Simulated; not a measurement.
# Lu2Ti2O7 (Fd-3m): phonons and vibrational spectra, part 2 of 2

How does Lu2Ti2O7 (Fd-3m) vibrate, and is this structure a minimum?

DFT PBEsol, scalar-relativistic, plane waves, PAW; PAW set soft_1.

So far. Step 3 (Tight relaxation): The largest force component left is 0.14 meV/Å and the pressure is 0.000 GPa, within the tolerances set. The cell now holds 11.24 Å³/atom. Step 4 (Linear response at the zone centre): Before it was imposed, the acoustic sum rule was missed by 6.6e-5 eV/Å² and the charge sum rule by 0.0052 e. Small misses are needed for a sound result but don't prove that mesh and cutoff are converged. The relaxed cell has a = 9.964 Å (conventional setting).

## (5) Phonons on a q mesh

Stability and thermal properties need the whole zone. Linear response on a 2×2×2 q mesh gives force constants as far as a supercell of that size would, and the tensors from the zone-centre run are typed in so that the long-range dipole term is interpolated apart.

File input.yaml:

```yaml
crystal:
  lattice:
    - [0.0, 4.9819930367, 4.9819930367]
    - [4.9819930367, 0.0, 4.9819930367]
    - [4.9819930367, 4.9819930367, 0.0]
  atoms:
    - { symbol: Lu, position: [0.625, 0.625, 0.125] }
    - { symbol: Lu, position: [0.625, 0.125, 0.625] }
    - { symbol: Lu, position: [0.125, 0.625, 0.625] }
    - { symbol: Lu, position: [0.625, 0.625, 0.625] }
    - { symbol: Ti, position: [0.125, 0.125, 0.625] }
    - { symbol: Ti, position: [0.125, 0.625, 0.125] }
    - { symbol: Ti, position: [0.625, 0.125, 0.125] }
    - { symbol: Ti, position: [0.125, 0.125, 0.125] }
    - { symbol: O, position: [0.75, 0.75, 0.75] }
    - { symbol: O, position: [0.5, 0.5, 0.5] }
    - { symbol: O, position: [0.0423704618, 0.4576295382, 0.0423704618] }
    - { symbol: O, position: [0.7923704618, 0.2076295382, 0.7923704618] }
    - { symbol: O, position: [0.0423704618, 0.0423704618, 0.4576295382] }
    - { symbol: O, position: [0.4576295382, 0.0423704618, 0.0423704618] }
    - { symbol: O, position: [0.0423704618, 0.4576295382, 0.4576295382] }
    - { symbol: O, position: [0.4576295382, 0.4576295382, 0.0423704618] }
    - { symbol: O, position: [0.4576295382, 0.0423704618, 0.4576295382] }
    - { symbol: O, position: [0.2076295382, 0.7923704618, 0.7923704618] }
    - { symbol: O, position: [0.7923704618, 0.2076295382, 0.2076295382] }
    - { symbol: O, position: [0.2076295382, 0.7923704618, 0.2076295382] }
    - { symbol: O, position: [0.7923704618, 0.7923704618, 0.2076295382] }
    - { symbol: O, position: [0.2076295382, 0.2076295382, 0.7923704618] }
kpoints:
  mp_grid: { grid: [4, 4, 4] }
hamiltonian:
  xc: pbesol
  pseudopotentials: { kind: paw, paw: { folder: soft_1 }, xc_functional: pbe }
scf:
  occupations: { method: fixed }
output:
  eigenvalues: true
phonons:
  method: dfpt
  qmesh: [2, 2, 2]
  temperatures: { t_max: 1000, t_step: 50 }
  qpath:
    path:
      - [[0.0, 0.0, 0.0], [0.5, 0.0, 0.5], [0.5, 0.25, 0.75], [0.375, 0.375, 0.75], [0.0, 0.0, 0.0], [0.5, 0.5, 0.5], [0.625, 0.25, 0.625], [0.5, 0.25, 0.75], [0.5, 0.5, 0.5], [0.375, 0.375, 0.75]]
      - [[0.625, 0.25, 0.625], [0.5, 0.0, 0.5]]
    npoints: 10
  non_analytic_term:
    high_frequency_dielectric_tensor: [[6.1003, 0.0, 0.0], [0.0, 6.1003, 0.0], [0.0, 0.0, 6.1003]]
    born_effective_charges:
      - { species: Lu, tensor: [[3.9498, -0.0362, 0.0362], [-0.0362, 3.9498, 0.0362], [0.0362, 0.0362, 3.9498]] }
      - { species: Lu, tensor: [[3.9498, 0.0362, -0.0362], [0.0362, 3.9498, 0.0362], [-0.0362, 0.0362, 3.9498]] }
      - { species: Lu, tensor: [[3.9498, 0.0362, 0.0362], [0.0362, 3.9498, -0.0362], [0.0362, -0.0362, 3.9498]] }
      - { species: Lu, tensor: [[3.9498, -0.0362, -0.0362], [-0.0362, 3.9498, -0.0362], [-0.0362, -0.0362, 3.9498]] }
      - { species: Ti, tensor: [[6.6799, -0.1836, 0.1836], [-0.1836, 6.6799, 0.1836], [0.1836, 0.1836, 6.6799]] }
      - { species: Ti, tensor: [[6.6799, 0.1836, -0.1836], [0.1836, 6.6799, 0.1836], [-0.1836, 0.1836, 6.6799]] }
      - { species: Ti, tensor: [[6.6799, 0.1836, 0.1836], [0.1836, 6.6799, -0.1836], [0.1836, -0.1836, 6.6799]] }
      - { species: Ti, tensor: [[6.6799, -0.1836, -0.1836], [-0.1836, 6.6799, -0.1836], [-0.1836, -0.1836, 6.6799]] }
      - { species: O, tensor: [[-2.647, 0.0, 0.0], [0.0, -2.647, 0.0], [0.0, 0.0, -2.647]] }
      - { species: O, tensor: [[-2.647, 0.0, 0.0], [0.0, -2.647, 0.0], [0.0, 0.0, -2.647]] }
      - { species: O, tensor: [[-3.3946, 0.0, -1.4852], [0.0, -2.5171, 0.0], [-1.4852, 0.0, -3.3946]] }
      - { species: O, tensor: [[-3.3946, 0.0, 1.4852], [0.0, -2.5171, 0.0], [1.4852, 0.0, -3.3946]] }
      - { species: O, tensor: [[-3.3946, -1.4852, 0.0], [-1.4852, -3.3946, 0.0], [0.0, 0.0, -2.5171]] }
      - { species: O, tensor: [[-2.5171, 0.0, 0.0], [0.0, -3.3946, -1.4852], [0.0, -1.4852, -3.3946]] }
      - { species: O, tensor: [[-2.5171, 0.0, 0.0], [0.0, -3.3946, 1.4852], [0.0, 1.4852, -3.3946]] }
      - { species: O, tensor: [[-3.3946, 1.4852, 0.0], [1.4852, -3.3946, 0.0], [0.0, 0.0, -2.5171]] }
      - { species: O, tensor: [[-3.3946, 0.0, 1.4852], [0.0, -2.5171, 0.0], [1.4852, 0.0, -3.3946]] }
      - { species: O, tensor: [[-2.5171, 0.0, 0.0], [0.0, -3.3946, 1.4852], [0.0, 1.4852, -3.3946]] }
      - { species: O, tensor: [[-2.5171, 0.0, 0.0], [0.0, -3.3946, -1.4852], [0.0, -1.4852, -3.3946]] }
      - { species: O, tensor: [[-3.3946, 0.0, -1.4852], [0.0, -2.5171, 0.0], [-1.4852, 0.0, -3.3946]] }
      - { species: O, tensor: [[-3.3946, 1.4852, 0.0], [1.4852, -3.3946, 0.0], [0.0, 0.0, -2.5171]] }
      - { species: O, tensor: [[-3.3946, -1.4852, 0.0], [-1.4852, -3.3946, 0.0], [0.0, 0.0, -2.5171]] }
    source: "zone-centre run at this cell"
```

Launch:

```
$ dft run input.yaml --threads 16 --pin off --max-ram 61440MiB --backend cuda --events-out ev --progress --plain --runs-dir out --max-vram 78GiB
```

Wall time 9.8 s (1 × NVIDIA GB200 with 16 threads of Arm Neoverse V2, shared host); peak memory 2.8 GiB.

This step gave:

```
sum-rule residual before enforcement                    : 3.06e-5 eV/Å²
lowest frequency on the path                            : -34.32 cm⁻¹
highest frequency on the path or at a solved wavevector : 815.2 cm⁻¹
lowest optical zone-centre mode                         : -29.24 cm⁻¹
lowest mode on the q mesh (acoustic modes at Γ apart)   : -29.24 cm⁻¹
```

Frequencies (cm⁻¹) solved at each irreducible wavevector; negative means imaginary. Frequencies by wavevector, by row:

```csv
q in reciprocal lattice units,star,mode 1,mode 2,mode 3,mode 4,mode 64,mode 65,mode 66
0 0 0,1,-29.2,-29.2,-29.2,-26.1,787.2,787.2,787.2
0 0 -0.5,4,-23.3,-23.3,-21.3,38.2,793.3,793.3,804.1
0 -0.5 -0.5,3,-19.4,-19.4,22.8,22.8,749.2,803.7,803.7
```

Interpolated from a 2×2×2 q mesh, with the LO-TO term (at Γ the limit along the path; where Γ stands inside the path, tables give the limit on arrival). Phonon branches along the path, in cm⁻¹:

```
    point  branch 1  branch 2  branch 3  branch 4  branch 63  branch 64  branch 65  branch 66
        Γ       -29       -29       -26       -26        712        787        787        787
  halfway       -34       -34       -15        17        717        780        795        795
        X       -19       -19        23        23        749        749        804        804
  halfway        18        18        31        31        744        744        807        807
        W        21        21        32        32        740        740        809        809
  halfway        14        25        31        32        730        752        804        812
        K       -12        18        28        29        727        757        801        814
  halfway       -22        13        24        28        704        782        791        804
        Γ       -29       -29       -26       -26        712        787        787        787
  halfway       -24       -23       -23        24        702        790        790        796
        L       -23       -23       -21        38        690        793        793        804
  halfway       -17         8        26        34        703        776        796        812
        U       -12        18        28        29        727        757        801        814
  halfway        14        25        31        32        730        752        804        812
        W        21        21        32        32        740        740        809        809
  halfway       -14        26        27        36        707        772        798        813
        L       -23       -23       -21        38        690        793        793        804
  halfway       -17         8        26        34        703        776        796        812
        K       -12        18        28        29        727        757        801        814
jump to U       -12        18        28        29        727        757        801        814
  halfway       -18        19        22        30        742        751        803        808
        X       -19       -19        23        23        749        749        804        804
```

The phonon density of states has structure finer than the step of the table below, so its rows give means over 50 cm⁻¹, whole bins alone (the curve runs from -35 to 815 cm⁻¹). Peaks (cm⁻¹: height): 45.0: 0.241, 105.0: 0.147, 285.0: 0.150, 365.0: 0.190, 465.0: 0.204, 575.0: 0.238, 595.0: 0.208.

Tetrahedra on a 12×12×12 mesh, mean over bins of 10 cm-1. Interpolated from a 2×2×2 q mesh. The phonon density of states by wavenumber; means over each step:

wavenumber (cm⁻¹), phonon density of states (1/cm⁻¹/cell) and a bar:
```
        0      0.052 ############
       50      0.118 ###########################
      100      0.083 ###################
      150      0.113 ##########################
      200      0.117 ##########################
      250      0.087 ####################
      300      0.109 #########################
      350      0.133 ##############################
      400      0.078 ##################
      450      0.123 ############################
      500      0.022 #####
      550      0.076 #################
      600      0.125 ############################
      650      0.000 
      700      0.016 ####
      750      0.014 ###
```

The partial phonon density of states has structure finer than the step of the table below, so its rows give means over 20 cm⁻¹, whole bins alone (the curve runs from -44.1 to 849 cm⁻¹). Peaks (cm⁻¹: height): Lu -16.0: 0.0428, 40.2: 0.168, 102.0: 0.0815; O 197.5: 0.0878, 281.8: 0.114, 360.5: 0.107, 433.5: 0.105, 467.2: 0.13, 579.6: 0.184, 596.5: 0.188; Ti 45.8: 0.0283, 118.9: 0.0303, 158.2: 0.0378, 293.0: 0.0311, 360.5: 0.0642, 461.6: 0.0242, 579.6: 0.0185.

Phonopy on the run's constants, 11x11x11 mesh, Gaussian sigma 6.4 cm-1. Interpolated from a 2×2×2 q mesh. The partial phonon density of states by wavenumber; means over each step; values in 1/cm⁻¹/cell:

| wavenumber (cm⁻¹) | Lu | O | Ti |
| --- | --- | --- | --- |
| -20 | 0.0328 | 1.6e-4 | 0.0108 |
| 0 | 0.0225 | 1.6e-4 | 0.00567 |
| 20 | 0.0778 | 9.4e-4 | 0.0197 |
| 40 | 0.149 | 0.00180 | 0.0261 |
| 60 | 0.0546 | 0.00107 | 0.0160 |
| 80 | 0.0353 | 0.00553 | 0.0155 |
| 100 | 0.0659 | 0.0217 | 0.0144 |
| 120 | 0.0230 | 0.0312 | 0.0255 |
| 140 | 0.0253 | 0.0634 | 0.0198 |
| 160 | 0.0181 | 0.0752 | 0.0338 |
| 180 | 0.0195 | 0.0647 | 0.0287 |
| 200 | 0.0198 | 0.0833 | 0.0284 |
| 220 | 0.0105 | 0.0615 | 0.0183 |
| 240 | 0.00677 | 0.0579 | 0.0182 |
| 260 | 0.00836 | 0.0596 | 0.0218 |
| 280 | 0.00419 | 0.101 | 0.0227 |
| 300 | 0.00207 | 0.0829 | 0.0272 |
| 320 | 0.00145 | 0.0596 | 0.0217 |
| 340 | 0.00232 | 0.0838 | 0.0294 |
| 360 | 0.00377 | 0.0986 | 0.0565 |
| 380 | 0.00155 | 0.0569 | 0.0256 |
| 400 | 7.9e-4 | 0.0614 | 0.00840 |
| 420 | 0.00137 | 0.0909 | 0.0114 |
| 440 | 0.00193 | 0.0917 | 0.0141 |
| 460 | 0.00181 | 0.112 | 0.0215 |
| 480 | 7.7e-4 | 0.0595 | 0.0114 |
| 500 | 1.8e-4 | 0.0122 | 0.00300 |
| 520 | 6.8e-5 | 0.00410 | 0.00121 |
| 540 | 1.5e-4 | 0.0177 | 0.00151 |
| 560 | 5.2e-4 | 0.121 | 0.00573 |
| 580 | 0.00130 | 0.169 | 0.0147 |
| 600 | 4.6e-4 | 0.148 | 0.00478 |
| 620 | 2.5e-5 | 0.0141 | 2.7e-4 |
| 640 | 0 | 2.7e-6 | 0 |
| 660 | 0 | 7.5e-7 | 1.3e-7 |
| 680 | 2.8e-5 | 0.00144 | 1.5e-4 |
| 700 | 3.7e-4 | 0.0184 | 0.00233 |
| 720 | 3.1e-4 | 0.0187 | 0.00226 |
| 740 | 7.3e-5 | 0.00786 | 7.0e-4 |
| 760 | 7.5e-5 | 0.0164 | 0.00106 |
| 780 | 6.7e-5 | 0.0365 | 0.00128 |
| 800 | 8.0e-5 | 0.0673 | 0.00281 |
| 820 | 2.4e-5 | 0.0202 | 0.00141 |

Symmetry leaves 3 wavevectors to solve. The lowest mode among them, the acoustic zeros apart, lies at Γ and is imaginary, 29.2i cm⁻¹, so the energy falls along it. Between them the interpolated path dips to 34i cm⁻¹.

## (6) Isotope substitution, element O, natural mass 15.999 amu

An isotope changes the mass and not the force constants, so no new electronic calculation is needed; the shifts show which modes move this element.

The same force constants with the mass of O changed from 15.999 to 17.999 u (phonopy, no LO-TO term). Both lists are sorted by frequency; levels can cross, so a row need not hold one and the same mode. Modes under 3 cm⁻¹ are left out. Isotope shifts, by row, the first 40 of 60 rows:

```
    q  rank  natural mass (cm⁻¹)  changed mass (cm⁻¹)
0 0 0     1               -29.24               -29.11
0 0 0     2               -29.24               -29.11
0 0 0     3               -29.24               -29.11
0 0 0     4               -26.05               -26.04
0 0 0     5               -26.05               -26.04
0 0 0     6               -26.05               -26.04
0 0 0    10                42.83                42.81
0 0 0    11                42.83                42.81
0 0 0    12                42.83                42.81
0 0 0    13                45.29                45.19
0 0 0    14                45.29                45.19
0 0 0    15                71.67                70.35
0 0 0    16                71.67                70.35
0 0 0    17                71.67                70.35
0 0 0    18                137.1                  132
0 0 0    19                137.1                  132
0 0 0    20                137.1                  132
0 0 0    21                159.5                152.4
0 0 0    22                159.5                152.4
0 0 0    23                201.1                192.5
0 0 0    24                201.1                192.5
0 0 0    25                201.1                192.5
0 0 0    26                221.1                219.1
0 0 0    27                  252                237.6
0 0 0    28                  252                237.6
0 0 0    29                  252                237.6
0 0 0    30                289.4                272.9
0 0 0    31                289.4                272.9
0 0 0    32                289.4                272.9
0 0 0    33                299.4                282.3
0 0 0    34                299.4                282.3
0 0 0    35                299.4                282.3
0 0 0    36                323.8                305.3
0 0 0    37                323.8                305.3
0 0 0    38                351.1                334.5
0 0 0    39                371.4                364.1
0 0 0    40                371.4                364.1
0 0 0    41                371.4                364.1
0 0 0    42                  386                385.6
0 0 0    43                427.5                404.2
```

A mode of this element alone would shift by -5.72 %.

## (7) Isotope substitution, element Ti, natural mass 47.867 amu

The same for Ti, from 47.87 to 49.94 u.

The same force constants with the mass of Ti changed from 47.867 to 49.945 u (phonopy, no LO-TO term). Both lists are sorted by frequency; levels can cross, so a row need not hold one and the same mode. Modes under 3 cm⁻¹ are left out. Isotope shifts, by row, the first 40 of 60 rows:

```csv
q,rank,natural mass (cm⁻¹),changed mass (cm⁻¹)
0 0 0,1,-29.24,-28.74
0 0 0,2,-29.24,-28.74
0 0 0,3,-29.24,-28.74
0 0 0,4,-26.05,-25.99
0 0 0,5,-26.05,-25.99
0 0 0,6,-26.05,-25.99
0 0 0,10,42.83,42.03
0 0 0,11,42.83,42.03
0 0 0,12,42.83,42.03
0 0 0,13,45.29,45.27
0 0 0,14,45.29,45.27
0 0 0,15,71.67,71.63
0 0 0,16,71.67,71.63
0 0 0,17,71.67,71.63
0 0 0,18,137.1,137.1
0 0 0,19,137.1,137.1
0 0 0,20,137.1,137.1
0 0 0,21,159.5,158.8
0 0 0,22,159.5,158.8
0 0 0,23,201.1,201
0 0 0,24,201.1,201
0 0 0,25,201.1,201
0 0 0,26,221.1,221.1
0 0 0,27,252,252
0 0 0,28,252,252
0 0 0,29,252,252
0 0 0,30,289.4,289.4
0 0 0,31,289.4,289.4
0 0 0,32,289.4,289.4
0 0 0,33,299.4,299.4
0 0 0,34,299.4,299.4
0 0 0,35,299.4,299.4
0 0 0,36,323.8,323.8
0 0 0,37,323.8,323.8
0 0 0,38,351.1,350.9
0 0 0,39,371.4,366.1
0 0 0,40,371.4,366.1
0 0 0,41,371.4,366.1
0 0 0,42,386,378.2
0 0 0,43,427.5,427.5
```

A mode of this element alone would shift by -2.10 %.

## (8) What came out

```
space group after relaxation (within 0.01 Å)            : Fd-3m
volume per atom                                         : 11.2 Å³
gap on the k-mesh                                       : 2.58 eV
highest optical mode at the zone centre (no LO-TO term) : 787 cm⁻¹
top of the zone-centre spectrum with the field          : 787 cm⁻¹
lowest optical zone-centre mode                         : -29.2 cm⁻¹
mean high-frequency dielectric constant                 : 6.10
largest Born charge (third of the trace)                : 6.68 e
lowest mode on the q mesh (acoustic modes at Γ apart)   : -29.2 cm⁻¹
highest frequency on the path or at a solved wavevector : 815 cm⁻¹
imaginary modes on the 2×2×2 q mesh                     : yes
```

**Reading.** Modes are clearly imaginary (beyond 10i cm⁻¹) at 3 of the 3 irreducible wavevectors, most at Γ (29.2i cm⁻¹), so this structure is not a minimum of the energy. Without the field, the optical modes at Γ span -29 to 787 cm⁻¹ (negative means imaginary). The highest mode in this list at Γ, 787.2 cm⁻¹, is mostly motion of O (100 % of the kinetic energy). The macroscopic field leaves the top of the zone-centre spectrum where it is. Among the real modes, the strongest infrared line is at 371 cm⁻¹. Averaged over orientations, the strongest Raman line at 532 nm and 300 K is at 299 cm⁻¹. The program warns that the interpolation holds no quadrupole term, so branches close to Γ can be off in this crystal. Spin-orbit coupling is left out, which can matter for the heavy elements here. The PAW files were made for PBE and serve the other functionals too. These are harmonic frequencies at zero temperature: anharmonic shifts, linewidths and thermal expansion are left out.

Comparison with the measured values:

| quantity | measured | PBEsol, PAW; PAW set soft_1 |
| --- | --- | --- |
| Raman mode, Eg (N7) (cm⁻¹) | 336 | 324 (-3.6 %) |
| Raman mode, A1g (N9) (cm⁻¹) | 520 | 498 (-4.2 %) |

Measured values from arxiv:0812.0026 (2008).

How well it matches: The Raman mode is off by -3.6 %: fair agreement. The Raman mode is off by -4.2 %: fair agreement. The grades are ours: good and fair within 3 and 7 % for the Raman mode. 3 further measured lines are left out: they lack a usable label, or no computed mode of their label or degeneracy could be paired (by label, or within 15 % without labels). Zero-point motion and thermal expansion (measured at up to 12 K) are not in the computed Raman mode.

[Logs are printed without paths, hosts, clocks, repeated set-up lines and the standing remarks that a program may print on its own settings, such as how far it seeks lower states.]

[Hosts, paths, dates, database ids (printed as entryN), source tags and the programs' standing remarks are cut or masked in the printed files.]
